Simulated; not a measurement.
# GaAs: B_T against temperature, fitted and tested on a withheld row

System: GaAs, 1 Ga and 1 As in the cell, space group F-43m. Cell as run: a = 4.007, b = 4.007, c = 4.007 Å, angles 60.0, 60.0, 60.0°, 2 atoms. From the study “Quasi-harmonic thermodynamics of GaAs (F-43m)”.

Method: DFT r2SCAN, scalar-relativistic, plane waves, PAW. Settings shared by all rows: cutoff 580 eV, 8×8×8 k-mesh, fixed occupations, search for lower states off, menu sort level, 4×4×4 q-mesh, PAW set soft 2. The program's warnings: phonon interpolation lacks quadrupole term and thermal expansion settings.

Quasi-harmonic; a, b, c are the run's own cell vectors.

The table, with one value held back:

```tsv
temperature (K)	B_T (GPa)
0	71.60
50	71.56
100	71.31
150	70.94
200	70.52
250	70.08
298.15	69.65
300	69.63
350	69.18
400	68.73
450	?
500	67.81
550	67.35
600	66.89
650	66.43
700	65.96
750	65.50
800	65.04
```

Q: What B_T should the row at temperature = 450 K hold? Fit a suitable law to the other rows.

**Law.** Once most modes are excited, both the growth of the volume and the vibrations' own part of the curvature go almost in proportion to T, so B_T is close to a straight line. Only rows from 300 K up are used. In symbols, B_T = c0 + c1 τ, τ = T/100 K, with B_T in GPa.

**Fit.** Least squares on 10 rows: the means are 5.6 for τ and 67.252 for the value; the sums about the means are Sxx = 26.4 and Sxy = -24.272. So c1 = Sxy/Sxx = -0.91939 and c0 = 67.252 − c1 × 5.6 = 72.4006.

```tsv
temperature (K)	τ	computed	fit	computed − fit
300	3	69.63	69.642	-0.012
350	3.5	69.18	69.183	-0.003
400	4	68.73	68.723	0.007
500	5	67.81	67.804	0.006
550	5.5	67.35	67.344	0.006
600	6	66.89	66.884	0.006
650	6.5	66.43	66.425	0.005
700	7	65.96	65.965	-0.005
750	7.5	65.50	65.505	-0.005
800	8	65.04	65.045	-0.005
```

The modulus falls by 0.919 GPa for each 100 K, 1.3 % of its value at 300 K.

**Prediction.** At temperature = 450 K, τ = 4.5, so the law predicts 68.263 GPa. The computed value is 68.27 GPa, within one unit of its last digit of the prediction. The row lies between fitted rows, so this is an interpolation. The miss is of the size of the rounding of the printed values.

The run (DFPT phonons and thermal expansion, r2SCAN, GaAs, 2 atoms, k-mesh 8×8×8, cutoff 580 eV, q-mesh 4×4×4) took 83 min on 8 threads of Arm Neoverse N1, shared host.

[Logs are printed without paths, hosts, clocks, repeated set-up lines and the standing remarks that a program may print on its own settings, such as how far it seeks lower states.]

[Hosts, paths, dates, database ids (printed as entryN), source tags and the programs' standing remarks are cut or masked in the printed files.]

[A step with changed settings may run another functional than the one named; its input shows which.]

[Pressures of single members of a volume series are the stress at the run's cutoff; with an incomplete basis they can lie off −dE/dV of the same runs, and they are not shown converged.]
